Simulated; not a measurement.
# Co2CuS4 (Carrollite): which magnetic order is lowest, part 2 of 2

A self-consistent run ends on one state, which hangs on the start. Several orders of Co2CuS4 (Carrollite) are therefore started and their energies compared.

Plane-wave spin-polarised DFT; first run at PBE with U = 3.5 eV on Co d and U = 6 eV on Cu d; each input names its own settings.

So far. Step 2 (Start 1: ferro ++++++): The run ends non-magnetic by the rule used here (no moment over 0.15 μB; the largest is 0.000).

## Step 2: Start 1: ferro ++++++ (continued)

Level of this step: PBE with U = 3.5 eV on Co d and U = 6 eV on Cu d; plane-wave spin-polarised DFT, collinear, default PAW files, self-consistent single point.

ELF in the ac plane at fractional y = 0.354, with atoms of S within 0.2 Å of it. It is the smooth field of the valence electrons, not physical close to the nuclei.

Values, 10 rows by 16 columns, each cell a mean:
```
0.66 0.26 0.30 0.72 0.77 0.29 0.33 0.77 0.66 0.27 0.29 0.73 0.82 0.42 0.43 0.79
0.79 0.52 0.16 0.33 0.71 0.69 0.47 0.69 0.82 0.52 0.15 0.33 0.70 0.60 0.31 0.54
0.79 0.53 0.15 0.05 0.18 0.47 0.66 0.71 0.66 0.46 0.14 0.05 0.19 0.50 0.74 0.83
0.34 0.24 0.15 0.18 0.21 0.20 0.19 0.19 0.20 0.19 0.15 0.17 0.21 0.21 0.24 0.33
0.20 0.16 0.33 0.66 0.76 0.73 0.56 0.26 0.19 0.19 0.19 0.45 0.73 0.75 0.68 0.46
0.64 0.26 0.29 0.71 0.78 0.46 0.58 0.77 0.44 0.19 0.18 0.50 0.84 0.62 0.45 0.73
0.72 0.53 0.19 0.36 0.67 0.45 0.23 0.64 0.80 0.46 0.16 0.29 0.69 0.71 0.32 0.34
0.75 0.54 0.21 0.12 0.25 0.52 0.71 0.81 0.79 0.53 0.14 0.05 0.18 0.51 0.74 0.80
0.34 0.24 0.17 0.23 0.27 0.25 0.25 0.32 0.35 0.25 0.15 0.18 0.22 0.21 0.24 0.33
0.20 0.16 0.33 0.65 0.72 0.68 0.65 0.45 0.20 0.16 0.33 0.66 0.75 0.72 0.68 0.46
```
Columns run along a (6.7 Å), rows up along c (6.7 Å). Atoms in or near the plane, at fractional coordinates: S at (0.90, 0.37), S at (0.37, 0.37), S at (0.88, 0.88), S at (0.37, 0.90).

## Step 3: Run 2 (antiferro ++−−+−)

Opposed moments come next; the k mesh has the same density, so that energies compare.

Input file input.yaml:

```yaml
crystal:
  lattice:
    - [0.0, 4.732, 4.732]
    - [4.732, 0.0, 4.732]
    - [4.732, 4.732, 0.0]
  atoms:
    - { symbol: Co, position: [0.125, 0.125, 0.125], spin: 3.0 }
    - { symbol: Co, position: [0.625, 0.125, 0.125], spin: 3.0 }
    - { symbol: Co, position: [0.125, 0.125, 0.625], spin: -3.0 }
    - { symbol: Co, position: [0.125, 0.625, 0.125], spin: -3.0 }
    - { symbol: Cu, position: [0.75, 0.75, 0.75], spin: 1.0 }
    - { symbol: Cu, position: [0.5, 0.5, 0.5], spin: -1.0 }
    - { symbol: S, position: [0.882, 0.882, 0.882] }
    - { symbol: S, position: [0.896, 0.368, 0.368] }
    - { symbol: S, position: [0.882, 0.882, 0.354] }
    - { symbol: S, position: [0.368, 0.896, 0.368] }
    - { symbol: S, position: [0.354, 0.882, 0.882] }
    - { symbol: S, position: [0.368, 0.368, 0.368] }
    - { symbol: S, position: [0.882, 0.354, 0.882] }
    - { symbol: S, position: [0.368, 0.368, 0.896] }
magnetization:
  spin_polarized: true
kpoints:
  mp_grid: { grid: [4, 4, 4] }
hamiltonian:
  xc: pbe
  hubbard:
    sites:
      - { species: Co, l: d, u_eff: 3.5 }
      - { species: Cu, l: d, u_eff: 6.0 }
scf:
  occupations: { method: fermi_dirac, width: 0.1 }
checkpoint:
  write: ground.run
  compress: false
  write_wavefunctions: false
  write_every: 100000
```

The run is started by

```console
dft run input.yaml --threads 4 --pin off --max-ram 15360MiB --backend cpu --events-out ev --progress --plain --runs-dir out
```

Numbers of over 12 decimals in the logs are rounded to 6 here.

Log:

```text
[...]
Crystal: 14 atoms, lattice volume = 211.916 Å³
Basis set: ecut = 420 eV, 4111 PW (Γ)
Bands: 101, of which v1, the nominal top of the filled ones, is band 77 counted from 1 (76 counted from 0)
Symmetry: 4 space group operations
[...]
k-points: 18 of 64 (time reversal used)
[...]
Starting moments: Σ|m| = 14 μB on 6 of 14 sites
Starting magnetic order: altermagnet, d-wave, planar spin-momentum locking; spin-degenerate planes through Γ normal to [1 -1 1], [1 1 -1] of the run's lattice
[...]
SCF iter   1: F=—  HF=-40966.260457 eV  |F-HF|=—  |Δ(HF+E_count)|=         —  Δρ=1.57e-1 (↑1.57e-1 ↓1.57e-1)  dr2=1.43e2  dr2_m=1.64e1  M=-0.000 μB ∫|m|=7.411 μB  β_m=0.30  ethr=3.10e-3  ⟨swp⟩=5.2  Hψ=13486  notcnv=0  defer=211
[...]
SCF iter  32: F=-40966.408784 eV  HF=-40966.408784 eV  |F-HF|=1.76e-9  |Δ(HF+E_count)|=  7.71e-10  Δρ=6.69e-7 (↑4.28e-7 ↓6.69e-7)  dr2=1.94e-9  dr2_m=7.45e-11  M=0.000 μB ∫|m|=0.000 μB  ethr=5.51e-12  ⟨swp⟩=1.0  Hψ=8411  notcnv=0
SCF 1 converged in 32 iterations: F = -40966.408784 eV  dr2 = 1.94e-9
[...]
Symmetry: 1 space group operations
k-points: 36 of 64 (time reversal used)
SCF iter   1: F=—  HF=-40966.065739 eV  |F-HF|=—  |Δ(HF+E_count)|=         —  Δρ=1.51e-1 (↑1.51e-1 ↓1.51e-1)  dr2=1.24e2  dr2_m=1.73e1  M=-0.000 μB ∫|m|=6.863 μB  β_m=0.30  ethr=3.10e-3  ⟨swp⟩=5.2  Hψ=26664  notcnv=0  defer=469
[...]
SCF iter  27: F=—  HF=-40966.408803 eV  |F-HF|=—  |Δ(HF+E_count)|=   3.34e-5  Δρ=2.11e-4 (↑2.11e-4 ↓1.92e-4)  dr2=2.44e-4  dr2_m=1.26e-6  M=0.000 μB ∫|m|=0.010 μB  β_m=0.67  ethr=3.19e-8  ⟨swp⟩=2.2  Hψ=12183  notcnv=0  defer=686
an SCF from antiferromagnetic starting moments (3.00, 3.00, -3.00, -3.00, 1.00, -1.00, 0.00, 0.00, 0.00, 0.00, 0.00, 0.00, 0.00, 0.00 Bohr magnetons, atom by atom) was given up at its iteration 27, no further under the state that the run had reached than its residuals left open, since its moments had collapsed: that state stands
[...]
SCF converged after 32 iterations
Magnetization: 0.0000 μB (77.0000 up, 77.0000 down)
Absolute magnetization: 0.0001 μB (∫|ρ↑−ρ↓|, with the PAW one-centre terms)
[...]
Per-site moments (μB) at R_I (Å): [(-1.1772871061366337e-5, 0.949435), (-1.1772871060914774e-5, 0.949435), (-7.317065690821428e-6, 0.949435), (-7.317065690379808e-6, 0.949435), (1.5538115278059936e-6, 0.892551), (1.6059972934027525e-6, 0.892551), (2.7344541205377065e-6, 0.892551), (2.7210361592300692e-6, 0.892551), (3.6542272948838804e-6, 0.892551), (3.6396931927966675e-6, 0.892551), (2.734454120378984e-6, 0.892551), (2.7210361593581677e-6, 0.892551), (3.6542272953708036e-6, 0.892551), (3.639693192560423e-6, 0.892551)]
Free energy (F): -40966.408784 eV
[...]
Internal energy: -40966.226900 eV  (E = F + TS)
E sigma→0 (E₀):  -40966.317842 eV
Entropy (-TS):   -0.181884 eV (-12.992 meV/atom)
Fermi energy:    10.021182 eV
[...]
--- Band table (eV; the first three rows and the last of 36) ---
  k-point 0 ↑: bands = [... 73 lower, 8.5640, 8.5640, 10.6034, 10.6034, 10.6034, 12.4042, 12.4042, 12.4042, ... 20 higher]
  k-point 1 ↑: bands = [... 73 lower, 8.7997, 8.7997, 9.8238, 10.4253, 10.4253, 11.9683, 11.9795, 11.9795, ... 20 higher]
  k-point 2 ↑: bands = [... 73 lower, 9.1720, 9.4181, 9.4181, 9.8987, 9.8987, 11.5194, 11.7021, 11.7021, ... 20 higher]
  k-point 17 ↓: bands = [... 73 lower, 8.9175, 9.4452, 9.4452, 9.7320, 9.7320, 11.2276, 11.2276, 11.5904, ... 20 higher]
Occupation matrices written to <dir>
```

The job ended after 4.8 min (4 threads of Arm Neoverse V2, shared host; peak memory 1.7 GiB; 19 min of CPU time).

The site moment vanishes on all atoms.

The run ends non-magnetic by the rule used here (no moment over 0.15 μB; the largest is 0.000).

## Step 4: Outcome

```json
{"lowest state found": "non-magnetic", "starts that kept a moment": "0 of 2"}
```

What this shows: None of the 2 starts keeps a moment, so these runs find no magnetism at this level; orders in larger cells may still exist. The runs' energies spread over under 0.001 meV an atom.

**Limits.** Only free energies at a smearing of 0.1 eV are compared; with states at the Fermi level the differences shift at zero width. Only 1 distinct collinear end states were compared; further patterns, canted and longer-period orders are not in the ranking. The cell is a database entry; whether it is the phase that this substance takes at low temperature was not checked, so the results belong to this structure alone. This state has no gap, for one spin at least. Whether the real crystal is a metal was not checked: correlation or a distortion that this level or cell lacks can open a gap in such compounds, and a U can create order in a metal.

[Logs and program files are shortened in this print: banners, set-up blocks, solver, clock and traceback lines can be left out without a mark of their own.]

[Logs are printed without paths, hosts, clocks, repeated set-up lines and the standing remarks that a program may print on its own settings, such as how far it seeks lower states.]

[Hosts, paths, dates, database ids (printed as entryN), source tags and the programs' standing remarks are cut or masked in the printed files.]

[Where a cell is said to come from a database of computed structures, the database is the Materials Project.]
